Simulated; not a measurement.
## Charge state +1 of F_O in SiO2 (P3_121)

Wanted: the geometry of F_O at charge +1 in SiO2 (P3_121), and the states that it brings. We take a cell of 72 host atoms with 1 O taken out and 1 F put in.

Program: an electronic-structure code. Level of theory: plane-wave PAW DFT, r2SCAN, HSE06 and PBE0 form with 0.4 exact exchange; relaxation and single points of a defect supercell at fixed charge in a uniform background. Results are calculated unless marked as measured.

Report form: the programs' logs are mostly left out.

### 1. Starting point

The cell holds 72 atoms: 24 Si, 47 O and 1 F. Its edges and angles: a = 9.842 Å, b = 9.842 Å, c = 10.833 Å, α = 90.0°, β = 90.0°, γ = 120.0°. It derives from SiO2 (space group P3_121). Nearest the centre at fractional (0.293, 0.428, 0.559): F14 at 0.00 Å, Si10 at 1.61 Å, Si30 at 1.62 Å, O16 at 2.62 Å, O34 at 2.62 Å, O9 at 2.62 Å, O35 at 2.64 Å, O4 at 2.65 Å. The cell carries charge +1.

Screening for the image-charge correction: ε∞ = (2.49, 2.49, 2.52), ε0 = (4.64, 4.64, 4.86), computed on the host (DFPT, PBEsol, on the r2SCAN cell), and a cell off the functional's own equilibrium shifts the ionic part.

The cell's shortest repeat is 9.8 Å.

### 2. Relaxing the atoms, r2SCAN

Each atom starts 0.05 Å or so off its site in a random direction. Forces are taken at one point at (¼, ¼, ¼). The cell holds 1 electron fewer than the neutral one, with a uniform background that keeps it neutral on the whole.

Contents of qp1.relax/input.yaml:

```yaml
crystal:
  lattice:
    - [4.92110207, 0.0, 0.0]
    - [-2.46055103, 4.2617994, 0.0]
    - [0.0, 0.0, 5.41653476]
  atoms:
    - { symbol: Si, position: [0.531029, 0.531029, 0.0] }
    - { symbol: Si, position: [0.0, 0.468971, 0.666667] }
    - { symbol: Si, position: [0.468971, 0.0, 0.333333] }
    - { symbol: O, position: [0.269038, 0.413213, 0.784584] }
    - { symbol: O, position: [0.586787, 0.855825, 0.117918] }
    - { symbol: O, position: [0.144175, 0.730962, 0.451251] }
    - { symbol: O, position: [0.413213, 0.269038, 0.215416] }
    - { symbol: O, position: [0.730962, 0.144175, 0.548749] }
    - { symbol: O, position: [0.855825, 0.586787, 0.882082] }
  supercell: [2, 2, 2]
  defects: [{ substitution: { at: 13, symbol: F } }]
total_charge: 1
basis:
  ecutwfc: 500
  xc_grid: 2
hamiltonian:
  xc: r2scan
  pseudopotentials: { kind: paw, paw: { folder: soft_1 } }
kpoints:
  mp_grid: { grid: [1, 1, 1], shift: [0.25, 0.25, 0.25] }
scf:
  occupations: { method: fixed }
  max_iter: 100
output:
  forces: true
  charged_corrections:
    epsilon: [2.49, 2.49, 2.52]
    static_epsilon: [4.64, 4.64, 4.86]
    defect_position: [0.293394, 0.427912, 0.558959]
relax:
  f_tol: 0.02
  max_steps: 60
  random_displacement: { amplitude: 0.05, seed: 3009 }
checkpoint:
  write: "../qp1.relax.run"
  compress: false
  write_wavefunctions: true
  write_every: 100000
```

The run is started by

```sh
dft run input.yaml --threads 8 --pin off --max-ram 18841MiB --backend cpu --events-out ev --progress --plain --runs-dir out
```

The job ended after 82 s (8 threads of Arm Neoverse V1, shared host; peak memory 2.2 GiB; 10 min of CPU time).

Step by step:

| step | energy less that of the first step (eV) | largest force component (eV/Å) |
| --- | --- | --- |
| 1 | 0.0000 | 7.2353 |
| 2 | -2.7613 | 4.5665 |
| 3 | -4.8004 | 0.2601 |
| 4 | -4.8183 | 0.1417 |
| 5 | -4.8466 | 0.0666 |
| 6 | -4.8481 | 0.0261 |
| 7 | -4.8483 | 0.0072 |

The atoms that moved most (Å, from the sites as typed, ahead of the random displacement, the mean shift of all atoms taken out):

| atom | dx | dy | dz | length |
| --- | --- | --- | --- | --- |
| Si10 | 0.051 | -0.147 | -0.052 | 0.164 |
| Si30 | -0.070 | 0.045 | 0.117 | 0.143 |
| O34 | 0.048 | -0.067 | -0.103 | 0.132 |
| F14 | 0.066 | -0.053 | 0.070 | 0.110 |
| O4 | -0.064 | 0.055 | 0.043 | 0.095 |
| O15 | 0.046 | -0.063 | -0.032 | 0.085 |
| Si2 | -0.062 | 0.027 | -0.013 | 0.069 |
| Si12 | 0.022 | -0.035 | 0.046 | 0.062 |

The largest force component ends at 0.0072 eV/Å, within the tolerance of 0.02 eV/Å. The energy fell by 4.85 eV, counted from the randomly displaced start.

Neighbours of F14 at the end:

| atom | distance (Å) |
| --- | --- |
| Si10 | 1.739 |
| Si30 | 1.769 |
| O16 | 2.569 |
| O9 | 2.591 |
| O34 | 2.598 |
| O35 | 2.602 |
| O15 | 2.602 |
| O4 | 2.623 |

### 3. Relaxation, HSE06

A change of functional changes the forces, most of all where a carrier localises, so the structure is relaxed again under HSE06.

The sampling is now the zone centre alone.

Contents of qp1.hrelax/input.yaml:

```yaml
crystal:
  checkpoint: "../qp1.relax.run"
  host: checkpoint
total_charge: 1
basis:
  ecutwfc: 420
  xc_grid: 2
hamiltonian:
  xc: hse06
  pseudopotentials: { kind: paw, paw: { folder: soft_1 } }
kpoints:
  mp_grid: { grid: [1, 1, 1] }
scf:
  occupations: { method: fixed }
  max_iter: 100
output:
  forces: true
  charged_corrections:
    epsilon: [2.49, 2.49, 2.52]
    static_epsilon: [4.64, 4.64, 4.86]
    defect_position: [0.293394, 0.427912, 0.558959]
relax:
  f_tol: 0.03
  max_steps: 40
  escape_saddle: false
checkpoint:
  write: "../qp1.hrelax.run"
  compress: false
  write_wavefunctions: true
  write_every: 100000
```

Wall time 4 min (8 threads); peak memory 2.2 GiB.

Step by step:

| step | energy less that of the first step (eV) | largest force component (eV/Å) |
| --- | --- | --- |
| 1 | 0.0000 | 0.0743 |
| 2 | -0.0072 | 0.0555 |
| 3 | -0.0110 | 0.3604 |
| 4 | -0.0127 | 0.3332 |
| 5 | -0.0232 | 0.0219 |
| 6 | -0.0232 | 0.0221 |

The atoms that moved most (Å):

| atom | dx | dy | dz | length |
| --- | --- | --- | --- | --- |
| O17 | 0.007 | 0.013 | -0.014 | 0.020 |
| O71 | 0.009 | 0.013 | -0.011 | 0.020 |
| O51 | 0.009 | 0.013 | 0.012 | 0.020 |
| O15 | 0.003 | 0.014 | 0.013 | 0.019 |
| O53 | 0.009 | 0.011 | -0.013 | 0.019 |
| O33 | 0.007 | 0.014 | 0.010 | 0.019 |
| O40 | -0.014 | 0.002 | 0.012 | 0.019 |
| O35 | 0.007 | 0.011 | -0.013 | 0.019 |

The largest force component ends at 0.0221 eV/Å, within the tolerance of 0.03 eV/Å. The energy fell by 0.02 eV.

Neighbours of F14 at the end:

| atom | distance (Å) |
| --- | --- |
| Si10 | 1.735 |
| Si30 | 1.763 |
| O16 | 2.564 |
| O9 | 2.586 |
| O34 | 2.594 |
| O35 | 2.595 |
| O15 | 2.596 |
| O4 | 2.615 |

### 4. Single point

This run also reports how far each state near the gap is spread.

Contents of qp1.hyb/input.yaml:

```yaml
crystal:
  checkpoint: "../qp1.hrelax.run"
  host: checkpoint
total_charge: 1
basis:
  ecutwfc: 420
  xc_grid: 2
hamiltonian:
  xc: hse06
  pseudopotentials: { kind: paw, paw: { folder: soft_1 } }
kpoints:
  mp_grid: { grid: [1, 1, 1] }
scf:
  occupations: { method: fixed }
  max_iter: 100
output:
  forces: true
  charged_corrections:
    epsilon: [2.49, 2.49, 2.52]
    static_epsilon: [4.64, 4.64, 4.86]
    defect_position: [0.293394, 0.427912, 0.558959]
  eigenvalues: true
  eigenstates: { localisation: true }
  populations: true
checkpoint:
  read: "../qp1.hrelax.run"
  write: "../qp1.hyb.run"
  compress: false
  write_wavefunctions: false
  write_every: 100000
```

Elapsed: 40 s, on 8 threads; peak memory 2.3 GiB.

From eigenstates.tsv, first k-point; energies on the run's zero. The participation number counts the atoms that a state is spread over, of 72; bands count from 0.

| spin | band | energy (eV) | occupation | participation | largest share on | share |
| --- | --- | --- | --- | --- | --- | --- |
| both | 186 | 0.990 | 2.00 | 25.8 | O58 | 0.09 |
| both | 187 | 1.027 | 2.00 | 25.7 | O70 | 0.09 |
| both | 188 | 1.114 | 2.00 | 29.7 | O41 | 0.07 |
| both | 189 | 1.146 | 2.00 | 31.4 | O44 | 0.06 |
| both | 190 | 1.154 | 2.00 | 27.7 | O18 | 0.09 |
| both | 191 | 1.176 | 2.00 | 26.0 | O41 | 0.08 |
| both | 192 | 8.756 | 0.00 | 52.8 | F14 | 0.05 |
| both | 193 | 10.403 | 0.00 | 19.6 | F14 | 0.14 |
| both | 194 | 10.696 | 0.00 | 31.8 | Si30 | 0.07 |
| both | 195 | 11.100 | 0.00 | 42.3 | Si10 | 0.07 |
| both | 196 | 11.198 | 0.00 | 45.2 | O27 | 0.05 |

Under HSE06 at the zone centre alone, the highest filled state is spread over 26 of 72 atoms, and the lowest empty one, 7.58 eV above it, is spread over 53 of 72 atoms.

Valence electrons by atom (Löwdin), nearest atoms first, with the excess over far atoms of the same element, which can also hold differences between inequivalent host sites (the log counts sites from 0):

| atom | distance from the centre (Å) | electrons | excess |
| --- | --- | --- | --- |
| F14 | 0.12 | 7.391 | - |
| Si30 | 1.75 | 2.138 | -0.059 |
| Si10 | 1.78 | 2.135 | -0.062 |
| O34 | 2.52 | 6.770 | -0.013 |
| O4 | 2.59 | 6.771 | -0.012 |
| O15 | 2.61 | 6.769 | -0.014 |
| O9 | 2.62 | 6.770 | -0.014 |
| O35 | 2.63 | 6.767 | -0.017 |

### 5. Single point on the relaxed structure

The energy is taken again at one point at (¼, ¼, ¼), on the same structure.

The sampling is now one point at (¼, ¼, ¼).

qp1.hybq/input.yaml, as its differences from qp1.hyb/input.yaml of step 4:

```diff
@@ -11,3 +11,3 @@
 kpoints:
-  mp_grid: { grid: [1, 1, 1] }
+  mp_grid: { grid: [1, 1, 1], shift: [0.25, 0.25, 0.25] }
 scf:
@@ -22,7 +22,5 @@
   eigenvalues: true
-  eigenstates: { localisation: true }
-  populations: true
 checkpoint:
   read: "../qp1.hrelax.run"
-  write: "../qp1.hyb.run"
+  write: "../qp1.hybq.run"
   compress: false
```

Wall time 2.8 min (8 threads); peak memory 2.8 GiB.

Under HSE06 at one point at (¼, ¼, ¼) the largest force component on this structure is 0.02 eV/Å. Filled and empty levels lie 8.27 eV apart.

### 6. Single point, PBE0 form with 0.4 exact exchange

PBE0 form with 0.4 exact exchange on the same structure is run to see how far the result rests on the functional; the sampling changes too, to the zone centre alone, so differences hold both changes.

The sampling is now the zone centre alone.

qp1.hyb2/input.yaml, as its differences from qp1.hybq/input.yaml of step 5:

```diff
@@ -8,6 +8,6 @@
 hamiltonian:
-  xc: hse06
+  xc: { preset: pbe0, exx: 0.4 }
   pseudopotentials: { kind: paw, paw: { folder: soft_1 } }
 kpoints:
-  mp_grid: { grid: [1, 1, 1], shift: [0.25, 0.25, 0.25] }
+  mp_grid: { grid: [1, 1, 1] }
 scf:
@@ -24,3 +24,3 @@
   read: "../qp1.hrelax.run"
-  write: "../qp1.hybq.run"
+  write: "../qp1.hyb2.run"
   compress: false
```

The job ended after 62 s (8 threads; peak memory 2.2 GiB).

Under PBE0 form with 0.4 exact exchange at the zone centre alone the largest force component on this structure is 0.19 eV/Å, so it isn't at rest in these settings. Filled and empty levels lie 9.96 eV apart, against 7.58 eV under HSE06 at the same k-points.

### 7. Summary of results

```yaml
charge: +1
total_moment: none, the run has no spin polarisation
energy_gained_in_the_first_finished_relaxation_of_this_state_as_set_up: 4.85 eV, from the randomly displaced start
largest_displacement_from_the_ideal_sites_hse06: 0.17 Å, counted against the far atoms
neighbours_of_f14_hse06: Si 1.74, Si 1.76, O 2.56, O 2.59, O 2.59, O 2.59, O 2.60, O 2.62 Å
move_of_f14_off_its_site: 0.12 Å
highest_filled_state_at_the_first_k_point: spread over 26 of 72 atoms
lowest_empty_state_at_the_first_k_point: 7.58 eV above it, spread over 53 of 72 atoms
```

In words: At charge +1 the cell relaxes by 4.85 eV from its start (a figure that depends in part on that start) in its first finished relaxation; after the last one (HSE06) atoms stand up to 0.17 Å from the ideal sites; at the first k-point the highest filled state is spread over 26 of 72 atoms and the lowest empty one lies 7.58 eV above it. The energy fell by 4.848 eV from the randomly displaced start; against the sites as typed, Si10 ends farthest off, by 0.16 Å, once the mean shift is taken out. Under HSE06, from the first step to the last the energy fell by 0.023 eV, and the largest move was 0.020 Å (O17). What this leaves open: sampling at the zone centre alone can move energies of charged and open-shell states by tenths of an eV or more in cells of this size; the structures are those of HSE06; force components of up to 0.19 eV/Å remain in a run at the final settings.

[Logs are printed without paths, hosts, clocks, repeated set-up lines and the standing remarks that a program may print on its own settings, such as how far it seeks lower states.]

[Hosts, paths, dates, database ids (printed as entryN), source tags and the programs' standing remarks are cut or masked in the printed files.]

[A defect's name tells the site on which it was built; relaxed atoms can leave that site.]

[For some hosts the program warned that the k-mesh of the response run may be too coarse for force constants and the static dielectric constant; such warnings are not shown here.]
